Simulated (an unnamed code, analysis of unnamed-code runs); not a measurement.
## Mn_B in BP (F-43m): charge-transition levels

Aim: at which Fermi levels does Mn_B in BP (F-43m) change its charge? The model is a cell of 64 host atoms with 1 B taken out and 1 Mn put in.

Calculated with the unnamed code; place-levels on PBE+U runs: charge-transition levels and formation energies with image-charge correction and potential alignment at the atomic sites.

**1. The structure**

The cell holds 64 atoms: 31 B, 32 P and 1 Mn. Cell: a = 9.097 Å, b = 9.097 Å, c = 9.097 Å, α = 90.0°, β = 90.0°, γ = 90.0°. It derives from BP (space group F-43m). Nearest the centre at fractional (0.500, 0.500, 0.500): Mn57 at 0.00 Å, P31 at 1.97 Å, P53 at 1.97 Å, P8 at 1.97 Å, P46 at 1.97 Å, B28 at 3.22 Å, B19 at 3.22 Å, B12 at 3.22 Å.

Known beforehand: the electronic dielectric constant, 9.16, and the static one, 9.26, computed on the host (DFPT, PBE).

The cell's shortest repeat is 9.1 Å.

**2. The runs of each charge state**

A transition level is the Fermi level at which two charge states cost the same, so each charge needs its own total energy, at its own relaxed structure.

Each atom starts 0.05 Å or so off its site in a random direction: a symmetric start keeps its symmetry, and would miss off-centre moves and Jahn–Teller distortions. Forces are taken at the zone centre alone. The cell holds 1 electron more than the neutral one, with a uniform background that keeps it neutral on the whole. The moment is locked at 5 μB to get this spin state; other moments, where tried, are runs of their own.

The sampling was tested on the host first: at the k-points planned (1x1x1 Gamma-centred) its energy lies 0.105 eV an atom from the dense-mesh value, so the final energies take a denser sampling.

One state's input; the others differ in charge, spin, start and seed, and in occupations where the table says so.

The input, qm1_M5.relax_smeared/input.yaml:

```yaml
crystal:
  lattice:
    - [9.09680938, 0.0, 0.0]
    - [0.0, 0.0, -9.09680938]
    - [0.0, 9.09680938, 0.0]
  atoms:
    - { symbol: B, position: [0.0, 0.0, 0.0] }
    - { symbol: B, position: [0.0, 0.25, 0.25] }
[... 5 atom lines left out ...]
    - { symbol: P, position: [0.375, 0.375, 0.375] }
[... 3 atom lines left out ...]
    - { symbol: B, position: [0.25, 0.25, 0.5] }
[... 2 atom lines left out ...]
    - { symbol: P, position: [0.375, 0.125, 0.625] }
[... 3 atom lines left out ...]
    - { symbol: B, position: [0.25, 0.5, 0.25] }
[... 7 atom lines left out ...]
    - { symbol: B, position: [0.25, 0.5, 0.75] }
    - { symbol: B, position: [0.25, 0.75, 0.5] }
[... 2 atom lines left out ...]
    - { symbol: P, position: [0.375, 0.625, 0.625] }
[... 2 atom lines left out ...]
    - { symbol: B, position: [0.5, 0.25, 0.25] }
[... 2 atom lines left out ...]
    - { symbol: P, position: [0.625, 0.125, 0.375] }
[... 4 atom lines left out ...]
    - { symbol: B, position: [0.5, 0.25, 0.75] }
[... 1 atom line left out ...]
    - { symbol: B, position: [0.75, 0.25, 0.5] }
[... 1 atom line left out ...]
    - { symbol: P, position: [0.625, 0.375, 0.625] }
[... 3 atom lines left out ...]
    - { symbol: B, position: [0.5, 0.75, 0.25] }
    - { symbol: B, position: [0.75, 0.5, 0.25] }
[... 1 atom line left out ...]
    - { symbol: P, position: [0.625, 0.625, 0.375] }
[... 3 atom lines left out ...]
    - { symbol: Mn, position: [0.5, 0.5, 0.5], spin: 5.0 }
    - { symbol: B, position: [0.5, 0.75, 0.75] }
    - { symbol: B, position: [0.75, 0.5, 0.75] }
    - { symbol: B, position: [0.75, 0.75, 0.5] }
[... 1 atom line left out ...]
    - { symbol: P, position: [0.625, 0.875, 0.625] }
[... 1 atom line left out ...]
    - { symbol: P, position: [0.875, 0.875, 0.875] }
  host:
    repeats: [2, 2, 2]
    atoms:
      - { symbol: B, position: [0.0, 0.0, 0.0] }
      - { symbol: B, position: [0.0, 0.5, 0.5] }
      # ... 6 more atoms of the perfect host
total_charge: -1
basis:
  ecutwfc: 420
  xc_grid: 2
hamiltonian:
  xc: pbe
  hubbard: { sites: [{ species: Mn, l: d, u_eff: 2.0 }] }
kpoints:
  mp_grid: { grid: [1, 1, 1] }
magnetization:
  spin_polarized: true
  initial_magnetization: 5
  spin_locking: { lock_magnetization: hard }
scf:
  occupations: { method: fermi_dirac, width: 0.01 }
  max_iter: 100
output:
  forces: true
  charged_corrections:
    epsilon: 9.16
    static_epsilon: 9.26
    defect_position: [0.5, 0.5, 0.5]
relax:
  f_tol: 0.01
  max_steps: 80
  random_displacement: { amplitude: 0.05, seed: 6221 }
checkpoint:
  write: "../qm1_M5.relax_smeared.run"
  compress: false
  write_wavefunctions: true
  write_every: 100000
```

On the command line:

```sh
$ dft run input.yaml --threads 4 --pin off --max-ram 7536MiB --backend cpu --events-out ev --progress --plain --runs-dir out
```

Defect states can disperse in a cell of this size, so the energy is taken again at a 2×2×2 shifted mesh, on the relaxed structure.

The run of this state that the levels use, under PBE+U (2 eV):

The input, qm1_M5.point/input.yaml:

```yaml
crystal:
  checkpoint: "../qm1_M5.relax_smeared.run"
  host: checkpoint
total_charge: -1
basis:
  ecutwfc: 420
  xc_grid: 2
hamiltonian:
  xc: pbe
  hubbard: { sites: [{ species: Mn, l: d, u_eff: 2.0 }] }
kpoints:
  mp_grid: { grid: [2, 2, 2], shift: [0.5, 0.5, 0.5] }
magnetization:
  spin_polarized: true
  initial_magnetization: 5
  spin_locking: { lock_magnetization: hard }
scf:
  occupations: { method: fermi_dirac, width: 0.01 }
  max_iter: 100
output:
  forces: true
  eigenvalues: true
  charged_corrections:
    epsilon: 9.16
    static_epsilon: 9.26
    defect_position: [0.5, 0.5, 0.5]
  eigenstates: { localisation: true }
  populations: true
  efg: {}
checkpoint:
  read: "../qm1_M5.relax_smeared.run"
  write: "../qm1_M5.point.run"
  compress: false
  write_wavefunctions: false
  write_every: 100000
```

Relaxations under PBE+U (2 eV) (U: Mn d 2.0 eV) at the zone centre alone; times on 4 threads of Arm Neoverse V2, shared host:

```csv
charge,moment (μB),occupations,outcome,steps,largest displacement against the far atoms (Å),time
0,4,fermi-dirac,converged,11,0.26,78 s
−1,5,fermi-dirac,converged,5,0.26,75 s
0,2,fermi-dirac,converged,16,0.34,2.5 min
```

Single points under PBE+U (2 eV) (U: Mn d 2.0 eV) at a 2×2×2 shifted mesh; times on 4 threads of Arm Neoverse V2, shared host:

```csv
charge,moment (μB),occupations,outcome,time
0,4,fermi-dirac,converged,82 s
−1,5,fermi-dirac,converged,78 s
0,2,fermi-dirac,converged,1.7 min
```

Distances (Å) from Mn57 to the nearest atoms after relaxation with PBE+U (2 eV):

```csv
charge,moment (μB),1.,2.,3.,4.,5.,6.
−1,5,P 2.23,P 2.23,P 2.23,P 2.23,B 3.27,B 3.27
0,4,P 2.22,P 2.22,P 2.22,P 2.22,B 3.25,B 3.25
0,2,P 2.16,P 2.17,P 2.17,P 2.17,B 3.14,B 3.19
```

**3. Levels against the band edges, PBE+U**

A charged cell interacts with its images and the background, and its potential has another zero than the host's. place-levels removes the first by a point-charge model, screened by the static dielectric constant since the ions have relaxed around the charge, and the second by comparing potentials at atoms far from the defect.

The host is a run of the defect-free crystal in the same cutoffs, grids and k-points, so that basis and sampling errors cancel in part in the differences. The host is run in a cell of 8 atoms on a matching mesh. Its band edges are searched through the zone by a band path, so the gap is smaller than, or equal to, that on the mesh.

The input, levels.point.yaml:

```yaml
host:
  run: host.point.run
states: [q0_M4.point.run, qm1_M5.point.run, q0_M2.point.run]
geometry_from:
  q0_M4.point.run: q0_M4.relax_smeared.run
  qm1_M5.point.run: qm1_M5.relax_smeared.run
  q0_M2.point.run: q0_M2.relax_smeared.run
epsilon: 9.16
static_epsilon: 9.26
vertical:
  - { from: qm1_M5.point.run, to: qm1_M5.point_neutral.run }
```

On the command line:

```sh
$ dft place-levels levels.point.yaml -- --threads 4 --pin off --max-ram 7536MiB
```

Numbers of over 12 decimals in the logs are rounded to 6 here.

What it wrote:

```text
[... repeated set-up lines and file paths are left out, and long positions are rounded to six places ...]
(0/-1) 0.800 eV above the valence edge, 0.449 eV under the conduction edge
vertical -1 to 0: no energy, since no alignment is typed
  the change from vertical[0].from (qm1_M5.point.run) to vertical[0].to (qm1_M5.point_neutral.run): by its potential at epsilon 9.16 it stands at 0.500 0.500 0.500, with an rms radius of about 3.5 Å (2.0 2.0 2.0 Å across the planes of the cell's vectors); [...]
  edges by pbe, gap 1.249 eV; the host is sampled to repeats of 25.73 Å
  the defect's cells are sampled to repeats of 25.73 Å, like sampling
  charge 0: +0.000 eV for its dipole among its images, +0.000 omitted
  charge -1: -32926.4754 eV with its correction of -0.030 eV, at epsilon 9.26, aligned at sites: +0.2729 eV, mean over 35 atomic sites at or beyond 4.55 Å from the defect at [0.5000, 0.5000, 0.5000], with +0.000000 for the charge's moments and without [...]
  charge 0: states[2] (q0_M2.point.run) stands 0.279 eV higher, with a moment of 2.00 μB against 4.00
  of states[0] (q0_M4.point.run): its alignment with the host at atomic sites is doubtful: the mean over the far sites moves by -0.0714 eV from their farther parts to their nearer, more than 0.05 eV. [...]
  of states[1] (qm1_M5.point.run): it parts from the run at its places by a charge that spreads by about 2 Å along one vector (1.6 Å or more is wide), by its potential at epsilon 9.16, taken for that of held ions (one typed too small widens it), where the [...]
  of states[2] (q0_M2.point.run): its displacements don't fall off away from the defect: farther atoms stand 0.011 Å off the host's places. [...]
  of vertical[0].from (qm1_M5.point.run): it parts from the run at its places by a charge that spreads by about 2 Å along one vector (1.6 Å or more is wide), by its potential at epsilon 9.16, taken for that of held ions (one typed too small widens it), where [...]
  vertical[0].to (qm1_M5.point_neutral.run): levels filled in part (TS 0.014 eV): its energy is of no whole electron's
  of vertical[0].to (qm1_M5.point_neutral.run): filled_band_counts_differ_across_k_points
```

Wall time 0.27 s (4 threads of Arm Neoverse V2, shared host).

Levels between the charges placed, in eV above the valence top:

```csv
,gap (eV),(0/−1)
PBE+U,1.25,0.80
```

Corrections by state:

```csv
charge,moment (μB),image terms and alignment (eV),band filling (eV),ε used,"over the lowest of its charge, as the program ranks them, band filling apart (eV)"
0,4.0,0.000,-,-,0.000
−1,5.0,-0.030,-,9.26,0.000
0,2.0,0.000,-,-,0.279
```

The charged structures listed were also run neutral, and place-levels reads from each pair, by the potential or the spins, how wide the charge is by which they differ; that can be the carrier of either run.

```csv
charge,rms radius (Å),spread where it is widest against the cell (Å),wide from (Å),reading
−1,3.5,2.04,1.58,wide
```

The neutral runs of these pairs need not share the spin of the lowest neutral state, and very wide values only mean spread over the cell.

From the program's caveats on the states, each cut to its opening words:

- charge 0 (4 μB): its alignment with the host at atomic sites is doubtful: the mean over the far sites moves by -0.0714 eV from their farther parts to their nearer, more than [...]
- charge −1 (5 μB): it parts from the run at its places by a charge that spreads by about 2 Å along one vector (1.6 Å or more is wide), by its potential at epsilon 9.16, taken for [...]
- charge −1 (5 μB): its alignment with the host at atomic sites is doubtful: the mean over the far sites moves by -0.1179 eV from their farther parts to their nearer, more than [...]
- charge 0 (2 μB): its displacements don't fall off away from the defect: farther atoms stand 0.011 Å off the host's places

**4. A changed set-up**

In this try the input is made faulty on purpose, to show what that does.

Another version of the file is tried.

levels.try0.yaml is levels.point.yaml with these lines changed:

```diff
+chemical_potentials:
+  O: -432.0
```

On the command line:

```sh
$ dft place-levels levels.try0.yaml -- --threads 4 --pin off --max-ram 7536MiB
```

What it wrote:

```text
Error: YAML parse error: error: line 13 column 3: chemical_potentials.O: expected a mapping of `energy` and `dataset` (the content sha256 that the runs behind the energy print of the element's pseudopotential file), got a number
  --> <input>:13:3
   |
11 |   - { from: qm1_M5.point.run, to: qm1_M5.point_neutral.run }
12 | chemical_potentials:
13 |   O: -432.0
   |   ^ chemical_potentials.O: expected a mapping of `energy` and `dataset` (the content sha256 that the runs behind the energy print of the element's pseudopotential file), got a number
```

The change: chemical potentials as bare numbers.

The command refused this file.

**5. Results**

```
gap of the host                                                          : 1.25 eV (PBE+U)
level (0/minus 1)                                                        : 0.80 eV above the valence top
lowest of the charges placed, just above the valence top (0.02 eV)       : 0
lowest of the charges placed, just below the conduction bottom (0.02 eV) : −1
```

**Reading.** Of the charges placed (−1 and 0), the lowest changes at 0.80 eV (0/−1) above the valence top, in a gap of 1.25 eV. Charges above 0 and below −1 were not placed, so these runs say nothing of levels that involve them. States placed: 0 at 4 μB and 2 μB; −1 at 5 μB. Other spin states or structures, where not listed, weren't placed. The program doubts the alignment of potentials for at least one state, a sign that the cell is small. Limits: the impurity's levels and spin depend on the U chosen (Mn d 2.0 eV); force components of up to 0.25 eV/Å remain in a run at the final settings.

[Logs are printed without paths, hosts, clocks, repeated set-up lines and the standing remarks that a program may print on its own settings, such as how far it seeks lower states.]

[Hosts, paths, dates, database ids (printed as entryN), source tags and the programs' standing remarks are cut or masked in the printed files.]

[Where a table of states has a column of steps, it counts the stored structures, which are thinned; the runs took as many ionic steps or more.]

[A defect's name tells the site on which it was built; relaxed atoms can leave that site.]

[For some hosts the program warned that the k-mesh of the response run may be too coarse for force constants and the static dielectric constant; such warnings are not shown here.]
